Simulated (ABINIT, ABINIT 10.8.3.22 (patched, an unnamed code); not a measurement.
**LiH (Fm-3m): bands and cutoff in G0W0 with ABINIT**

Aim: raise bands and screening cutoff together for LiH (Fm-3m) and follow gap and time.

Program: ABINIT 10.8.3.22 (patched build). Level of theory: PBE and many-body steps on it, plane waves. Results are calculated unless marked as measured.

The database entry behind the starting cell differs from later determinations by our own check (the deuteride, about 0.2 % short), so it need not match the best structure at ambient conditions.

## Step 1: Starting point

The structure is cubic, space group Fm-3m (No. 225). The conventional cell has a = 4.074 Å, b = 4.074 Å, c = 4.074 Å, α = 90.00°, β = 90.00°, γ = 90.00°. Li has 6 H at 2.04 Å nearest. Nearest to H lie 6 Li at 2.04 Å. Farther neighbours are not listed.

The cell and positions come from the Crystallography Open Database and are kept as given unless a step says otherwise.

## Step 2: Empty states on the mesh, 6×6×6 mesh, 120 bands

This step: ABINIT 10.8.3.22 (patched build); DFT, PBE, plane waves, norm-conserving pseudopotentials.

The sums over transitions need many empty states on a uniform mesh; this step solves for them.

Input file run.abi:

```
acell 3*1.0 Angstrom
rprim 
  -0.000000000000 2.036750000000 2.036750000000
  2.036750000000 -0.000000000000 2.036750000000
  2.036750000000 2.036750000000 -0.000000000000
ntypat 2
znucl 3 1
natom 2
typat 1 2
xred 
  0.000000000000 0.000000000000 0.000000000000
  0.500000000000 0.500000000000 0.500000000000
pp_dirpath "pseudos"
pseudos "Li.upf, H.upf"
ecut 33
ngkpt 6 6 6
nshiftk 1
shiftk 0 0 0
kptopt 1
chksymbreak 0
iscf -2
irdden 1
istwfk *1
nband 120
nbdbuf 10
tolwfr 1e-09
nstep 60
prtvol 0
indata_prefix "in"
outdata_prefix "out"
tmpdata_prefix "tmp"
```

On the command line:

```bash
$ abinit run.abi > log
```

Numbers of over 12 decimals in the logs are rounded to 6 here.

The program printed:

```text
.Version 10.8.3.22 of ABINIT. v10.8.2 released Aug 2026.

 Symmetries : space group Fm -3 m (#225); Bravais cF (face-center cubic)
[... echo of the input left out ...]
== DATASET  1 ==================================================================
-   mpi_nproc: 1, omp_nthreads: -1 (-1 if OMP is not activated)

--- !DatasetInfo
iteration_state: {dtset: 1, }
dimensions: {natom: 2, nkpt: 16, mband: 120, nsppol: 1, nspinor: 1, nspden: 1, mpw: 1056, }
cutoff_energies: {ecut:  33.0, pawecutdg:  -1.0, }
[...]
6.41402    6.41402    6.41402    6.42799    6.42799    6.44372    6.44372    6.44372
   6.45425    7.31056    7.52815    7.52833    7.53046    7.62600    7.62881    7.65710
 prteigrs : prtvol=0 or 1, do not print more k-points.

== END DATASET(S) ==============================================================
================================================================================

 -outvars: echo values of variables after computation  --------
            nband         120
             nkpt          16
          spgroup         225
 [... the other variables as echoed above ...]

 Calculation completed.
```

Elapsed: 36 s, on 1 MPI rank of Intel Xeon Platinum 8375C at 2.90GHz (Ice Lake), shared host; peak memory 0.08 GiB.

This step gave:

```yaml
gap: 3.022 eV
k_of_the_valence_top: 0.5, 0.5, 0
k_of_the_conduction_bottom: 0.5, 0.5, 0
least_direct_gap: 3.022 eV
k_points_computed: 16
lowest_point_of_the_top_converged_band_above_the_valence_top: 175.6906 eV
```

On this mesh the gap is 3.022 eV.

The density comes from a self-consistent run that is not shown.

## Step 3: Screening, 6×6×6 mesh, 15 bands, screening to 76.2 eV

The RPA dielectric matrix is built and inverted for each q.

This step: RPA screening on PBE, plane waves, norm-conserving pseudopotentials.

run.abi: that of step 2 with these lines changed.

```diff
@@ -20,10 +20,11 @@
 chksymbreak 0
-iscf -2
-irdden 1
 istwfk *1
-nband 120
-nbdbuf 10
-tolwfr 1e-09
-nstep 60
-prtvol 0
+occopt 1
+irdwfk 1
+optdriver 3
+nband 15
+ecuteps 2.8
+inclvkb 2
+awtr 1
+symchi 1
 indata_prefix "in"
```

On the command line:

```bash
$ abinit run.abi > log
```

The program printed:

```text
.Version 10.8.3.22 of ABINIT. v10.8.2 released Aug 2026.

 Symmetries : space group Fm -3 m (#225); Bravais cF (face-center cubic)
[... echo of the input left out ...]
== DATASET  1 ==================================================================
-   mpi_nproc: 1, omp_nthreads: -1 (-1 if OMP is not activated)

--- !DatasetInfo
iteration_state: {dtset: 1, }
dimensions: {natom: 2, nkpt: 16, mband: 15, nsppol: 1, nspinor: 1, nspden: 1, mpw: 1056, }
cutoff_energies: {ecut:  33.0, pawecutdg:  -1.0, }
electrons: {nelect:   4.00000000E+00, charge:   0.00000000E+00, occopt:   1.00000000E+00, tsmear:   1.00000000E-02, }

 SCREENING: Calculation of the susceptibility and dielectric matrices

 Based on a program developped by R.W. Godby, V. Olevano, G. Onida, and L. Reining.
 Incorporated in ABINIT by V. Olevano, G.-M. Rignanese, and M. Torrent.
.Using double precision arithmetic ; gwpc =  8

[... cell and pseudopotentials left out ...]
--------------------------------------------------------------------------------

 ==== K-mesh for the wavefunctions ====
 Number of points in the irreducible wedge :    16
[... list of points left out ...]
 Together with 48 symmetry operations and time-reversal symmetry
 yields   216 points in the full Brillouin Zone.

 ==== Q-mesh for the screening function ====
 Number of points in the irreducible wedge :    16
[... list of points left out ...]
 Together with 48 symmetry operations and time-reversal symmetry
 yields   216 points in the full Brillouin Zone.

 setmesh: FFT mesh size selected  =    20x   20x   20
          total number of points  =         8000

 vcoul_init : cutoff-mode = AUXILIARY_FUNCTION
 q-points for optical limit:   1
     1)      0.000010    0.000020    0.000030

- screening: taking advantage of time-reversal symmetry
- Maximum band index for partially occupied states nbvw = 2
- Remaining bands to be divided among processors   nbcw = 13
- Number of bands treated by each node ~13

 Number of electrons calculated from density =    4.0000; Expected =    4.0000
 average of density, n =  0.035077
 r_s =    1.8951
 omega_plasma =   18.0662 [eV]

 calculating chi0 at frequencies [eV] :
  1    0.000000E+00    0.000000E+00
  2    0.000000E+00    1.806615E+01

--------------------------------------------------------------------------------
  q-point number  1        q = ( 0.000000, 0.000000, 0.000000) [r.l.u.]
--------------------------------------------------------------------------------
[... chi0 elements left out ...]
 For q-point:  0.000010 0.000020 0.000030
  dielectric constant =   4.1737
  dielectric constant without local fields =   4.5814

  Average fulfillment of the sum rule on Im[epsilon] for q-point    1 :     46.85  [%]
[... wings left out ...]
  q-point number  2        q = ( 0.166667, 0.000000, 0.000000) [r.l.u.]
--------------------------------------------------------------------------------
[... chi0 elements left out ...]
  Average fulfillment of the sum rule on Im[epsilon] for q-point    2 :     73.35  [%]

 [... 14 further q-points ...]
```

Run time: 4 s. Hardware: 1 MPI rank; peak memory 0.09 GiB.

This step gave:

| Quantity | Value |
| --- | --- |
| ε∞ with local fields, on this mesh, along the program's q direction | 4.174 |
| the same without local fields | 4.581 |
| plasma frequency | 18.07 eV |
| plane waves in the screening matrix | 27 |

Local fields lower ε∞ by 9 %.

## Step 4: 15 bands, 76.2 eV

The self-energy is evaluated for the states that the input lists, and the levels follow from it, in one-shot runs by the linearised quasiparticle equation.

This step: G0W0 on PBE, plane waves, norm-conserving pseudopotentials.

run.abi: that of step 3 with these lines changed.

```diff
@@ -23,8 +23,17 @@
 irdwfk 1
-optdriver 3
+optdriver 4
 nband 15
+gwcalctyp 0
+ecutsigx 33
+symsigma 1
+nkptgw 2
+kptgw 
+  0.5000000000 0.5000000000 0.0000000000
+  0.0000000000 0.0000000000 0.0000000000
+bdgw 
+  1 5
+  1 6
 ecuteps 2.8
-inclvkb 2
-awtr 1
-symchi 1
+irdscr 1
+ppmodel 1
 indata_prefix "in"
```

On the command line:

```bash
$ abinit run.abi > log
```

The program printed:

```text
.Version 10.8.3.22 of ABINIT. v10.8.2 released Aug 2026.

 Symmetries : space group Fm -3 m (#225); Bravais cF (face-center cubic)
[... echo of the input left out ...]
== DATASET  1 ==================================================================
-   mpi_nproc: 1, omp_nthreads: -1 (-1 if OMP is not activated)

--- !DatasetInfo
iteration_state: {dtset: 1, }
dimensions: {natom: 2, nkpt: 16, mband: 15, nsppol: 1, nspinor: 1, nspden: 1, mpw: 1056, }
cutoff_energies: {ecut:  33.0, pawecutdg:  -1.0, }
electrons: {nelect:   4.00000000E+00, charge:   0.00000000E+00, occopt:   1.00000000E+00, tsmear:   1.00000000E-02, }

 SIGMA: Calculation of the GW corrections

 Based on a program developped by R.W. Godby, V. Olevano, G. Onida, and L. Reining.
 Incorporated in ABINIT by V. Olevano, G.-M. Rignanese, and M. Torrent.
.Using double precision arithmetic ; gwpc =  8

[... cell and pseudopotentials left out ...]
--------------------------------------------------------------------------------

 ==== K-mesh for the wavefunctions ====
 Number of points in the irreducible wedge :    16
[... list of points left out ...]
 Together with 48 symmetry operations and time-reversal symmetry
 yields   216 points in the full Brillouin Zone.

 ==== Q-mesh for screening function ====
 Number of points in the irreducible wedge :    16
[... list of points left out ...]
 Together with 48 symmetry operations and time-reversal symmetry
 yields   216 points in the full Brillouin Zone.

 vcoul_init : cutoff-mode = AUXILIARY_FUNCTION
 q-points for optical limit:   1
     1)      0.000010    0.000020    0.000030
 setmesh: FFT mesh size selected  =    30x   30x   30
          total number of points  =        27000

 Number of electrons calculated from density =    4.0000; Expected =    4.0000
 average of density, n =  0.035077
 r_s =    1.8951
 omega_plasma =   18.0662 [eV]

 === KS Band Gaps ===
  >>>> For spin  1
   Minimum direct gap =   3.0221 [eV], located at k-point      :   0.5000  0.5000  0.0000
   Fundamental gap    =   3.0221 [eV], Top of valence bands at :   0.5000  0.5000  0.0000
                                       Bottom of conduction at :   0.5000  0.5000  0.0000
 SIGMA fundamental parameters:
 PLASMON POLE MODEL  1
 number of plane-waves for SigmaX                 1037
 number of plane-waves for SigmaC and W             27
 number of plane-waves for wavefunctions          1037
 number of bands                                    15
 number of independent spin polarizations            1
 number of spinorial components                      1
 number of k-points in IBZ                          16
 number of q-points in IBZ                          16
 number of symmetry operations                      48
 number of k-points in BZ                          216
 number of q-points in BZ                          216
 number of frequencies for dSigma/dE                 9
 frequency step for dSigma/dE [eV]                0.25
 number of omega for Sigma on real axis              0
 max omega for Sigma on real axis  [eV]           0.00
 zcut for avoiding poles [eV]                     0.10

 EPSILON^-1 parameters (SCR file):
 dimension of the eps^-1 matrix on file             27
 dimension of the eps^-1 matrix used                27
 number of plane-waves for wavefunctions          1037
 number of bands                                    15
 number of q-points in IBZ                          16
 number of frequencies                               2
 number of real frequencies                          1
 number of imag frequencies                          1

 matrix elements of self-energy operator (all in [eV])

 Perturbative Calculation

--- !SelfEnergy_ee
iteration_state: {dtset: 1, }
kpoint     : [   0.500,    0.500,    0.000, ]
spin       : 1
KS_gap     :    3.022
QP_gap     :    4.698
Delta_QP_KS:    1.676
data: !SigmaeeData |
     Band     E0 <VxcDFT>   SigX SigC(E0)      Z dSigC/dE  Sig(E)    E-E0       E
        1 -44.599 -25.708 -39.768   4.864   0.773  -0.293 -32.820  -7.112 -51.711
        2  -0.348 -11.307 -14.604   2.057   0.775  -0.290 -12.268  -0.961  -1.309
        3   2.674  -7.646  -3.654  -3.111   0.811  -0.233  -6.931   0.715   3.389
        4  10.239  -8.235  -2.665  -4.165   0.780  -0.282  -7.139   1.096  11.335
        5  10.239  -8.235  -2.665  -4.165   0.780  -0.282  -7.139   1.096  11.335

--- !SelfEnergy_ee
iteration_state: {dtset: 1, }
kpoint     : [   0.000,    0.000,    0.000, ]
spin       : 1
KS_gap     :   20.729
QP_gap     :   23.222
Delta_QP_KS:    2.493
data: !SigmaeeData |
     Band     E0 <VxcDFT>   SigX SigC(E0)      Z dSigC/dE  Sig(E)    E-E0       E
        1 -44.649 -25.626 -39.706   4.871   0.774  -0.292 -32.756  -7.131 -51.779
        2  -5.602  -9.916 -15.613   3.717   0.713  -0.402 -11.328  -1.411  -7.013
        3  15.128 -11.719  -4.658  -5.440   0.667  -0.498 -10.637   1.081  16.209
        4  17.057  -8.963  -2.437  -4.939   0.686  -0.458  -7.875   1.088  18.145
        5  17.057  -8.963  -2.437  -4.939   0.686  -0.458  -7.875   1.088  18.145
        6  17.057  -8.963  -2.437  -4.939   0.686  -0.458  -7.875   1.088  18.145

== END DATASET(S) ==============================================================
================================================================================

 -outvars: echo values of variables after computation  --------
           etotal      0.0000000000E+00
            nband          15
             nkpt          16
          spgroup         225
 [... the other variables as echoed above ...]

 Calculation completed.
```

Run time: 1.8 s. Hardware: 1 MPI rank; peak memory 0.1 GiB.

Numbers from this step:

* G0W0 gap on the points computed: 4.698 eV
* starting gap on the mesh: 3.022 eV
* k of the valence top: 0.5, 0.5, 0
* k of the conduction bottom: 0.5, 0.5, 0
* Z at the valence top: 0.775
* Z at the conduction bottom: 0.811
* least direct G0W0 gap on the computed points: 4.698 eV

The gap on the mesh goes from 3.02 eV to 4.70 eV, a correction of +1.68 eV.

## Step 5: Screening, 6×6×6 mesh, 46 bands, screening to 141.5 eV

This step: RPA screening on PBE, plane waves, norm-conserving pseudopotentials.

run.abi: that of step 4 with these lines changed.

```diff
@@ -23,17 +23,8 @@
 irdwfk 1
-optdriver 4
-nband 15
-gwcalctyp 0
-ecutsigx 33
-symsigma 1
-nkptgw 2
-kptgw 
-  0.5000000000 0.5000000000 0.0000000000
-  0.0000000000 0.0000000000 0.0000000000
-bdgw 
-  1 5
-  1 6
-ecuteps 2.8
-irdscr 1
-ppmodel 1
+optdriver 3
+nband 46
+ecuteps 5.2
+inclvkb 2
+awtr 1
+symchi 1
 indata_prefix "in"
```

On the command line:

```bash
$ abinit run.abi > log
```

The program printed:

```text
.Version 10.8.3.22 of ABINIT. v10.8.2 released Aug 2026.

 Symmetries : space group Fm -3 m (#225); Bravais cF (face-center cubic)
[... echo of the input left out ...]
== DATASET  1 ==================================================================
-   mpi_nproc: 1, omp_nthreads: -1 (-1 if OMP is not activated)

--- !DatasetInfo
iteration_state: {dtset: 1, }
dimensions: {natom: 2, nkpt: 16, mband: 46, nsppol: 1, nspinor: 1, nspden: 1, mpw: 1056, }
cutoff_energies: {ecut:  33.0, pawecutdg:  -1.0, }
electrons: {nelect:   4.00000000E+00, charge:   0.00000000E+00, occopt:   1.00000000E+00, tsmear:   1.00000000E-02, }

 SCREENING: Calculation of the susceptibility and dielectric matrices

 Based on a program developped by R.W. Godby, V. Olevano, G. Onida, and L. Reining.
 Incorporated in ABINIT by V. Olevano, G.-M. Rignanese, and M. Torrent.
.Using double precision arithmetic ; gwpc =  8

[... cell and pseudopotentials left out ...]
--------------------------------------------------------------------------------

 ==== K-mesh for the wavefunctions ====
 Number of points in the irreducible wedge :    16
[... list of points left out ...]
 Together with 48 symmetry operations and time-reversal symmetry
 yields   216 points in the full Brillouin Zone.

 ==== Q-mesh for the screening function ====
 Number of points in the irreducible wedge :    16
[... list of points left out ...]
 Together with 48 symmetry operations and time-reversal symmetry
 yields   216 points in the full Brillouin Zone.

 setmesh: FFT mesh size selected  =    20x   20x   20
          total number of points  =         8000

 vcoul_init : cutoff-mode = AUXILIARY_FUNCTION
 q-points for optical limit:   1
     1)      0.000010    0.000020    0.000030

- screening: taking advantage of time-reversal symmetry
- Maximum band index for partially occupied states nbvw = 2
- Remaining bands to be divided among processors   nbcw = 44
- Number of bands treated by each node ~44

 Number of electrons calculated from density =    4.0000; Expected =    4.0000
 average of density, n =  0.035077
 r_s =    1.8951
 omega_plasma =   18.0662 [eV]

 calculating chi0 at frequencies [eV] :
  1    0.000000E+00    0.000000E+00
  2    0.000000E+00    1.806615E+01

--------------------------------------------------------------------------------
  q-point number  1        q = ( 0.000000, 0.000000, 0.000000) [r.l.u.]
--------------------------------------------------------------------------------
[... chi0 elements left out ...]
 For q-point:  0.000010 0.000020 0.000030
  dielectric constant =   4.1837
  dielectric constant without local fields =   4.5871

  Average fulfillment of the sum rule on Im[epsilon] for q-point    1 :     80.79  [%]
[... wings left out ...]
  q-point number  2        q = ( 0.166667, 0.000000, 0.000000) [r.l.u.]
--------------------------------------------------------------------------------
[... chi0 elements left out ...]
  Average fulfillment of the sum rule on Im[epsilon] for q-point    2 :     92.13  [%]

 [... 14 further q-points ...]
```

Wall time 10 s (1 MPI rank); peak memory 0.16 GiB.

Numbers from this step:

| Item | Value |
| --- | --- |
| ε∞ with local fields, on this mesh, along the program's q direction | 4.184 |
| the same without local fields | 4.587 |
| plasma frequency | 18.07 eV |
| plane waves in the screening matrix | 59 |

[end of part 1 of 2]

[Paths, hosts, dates, memory and timing lines, banners, echoed tables and standing remarks are left out of the program output.]

[Logs are printed without paths, hosts, clocks, repeated set-up lines and the standing remarks that a program may print on its own settings, such as how far it seeks lower states.]

[Runs of the session that timed out or met a known fault of the program may be left out.]

[Hosts, paths, dates, database ids (printed as entryN), source tags and the programs' standing remarks are cut or masked in the printed files.]

[G0W0 gaps are taken among the corrected bands and points alone; a level outside them can change the order at an edge.]

[Where the unnamed code stands beside ABINIT at settings called matched, ABINIT's density can come from a denser mesh and the files from another edition; pairs whose starting gaps differed by over 0.03 eV were left out, so agreement reads better than it is.]
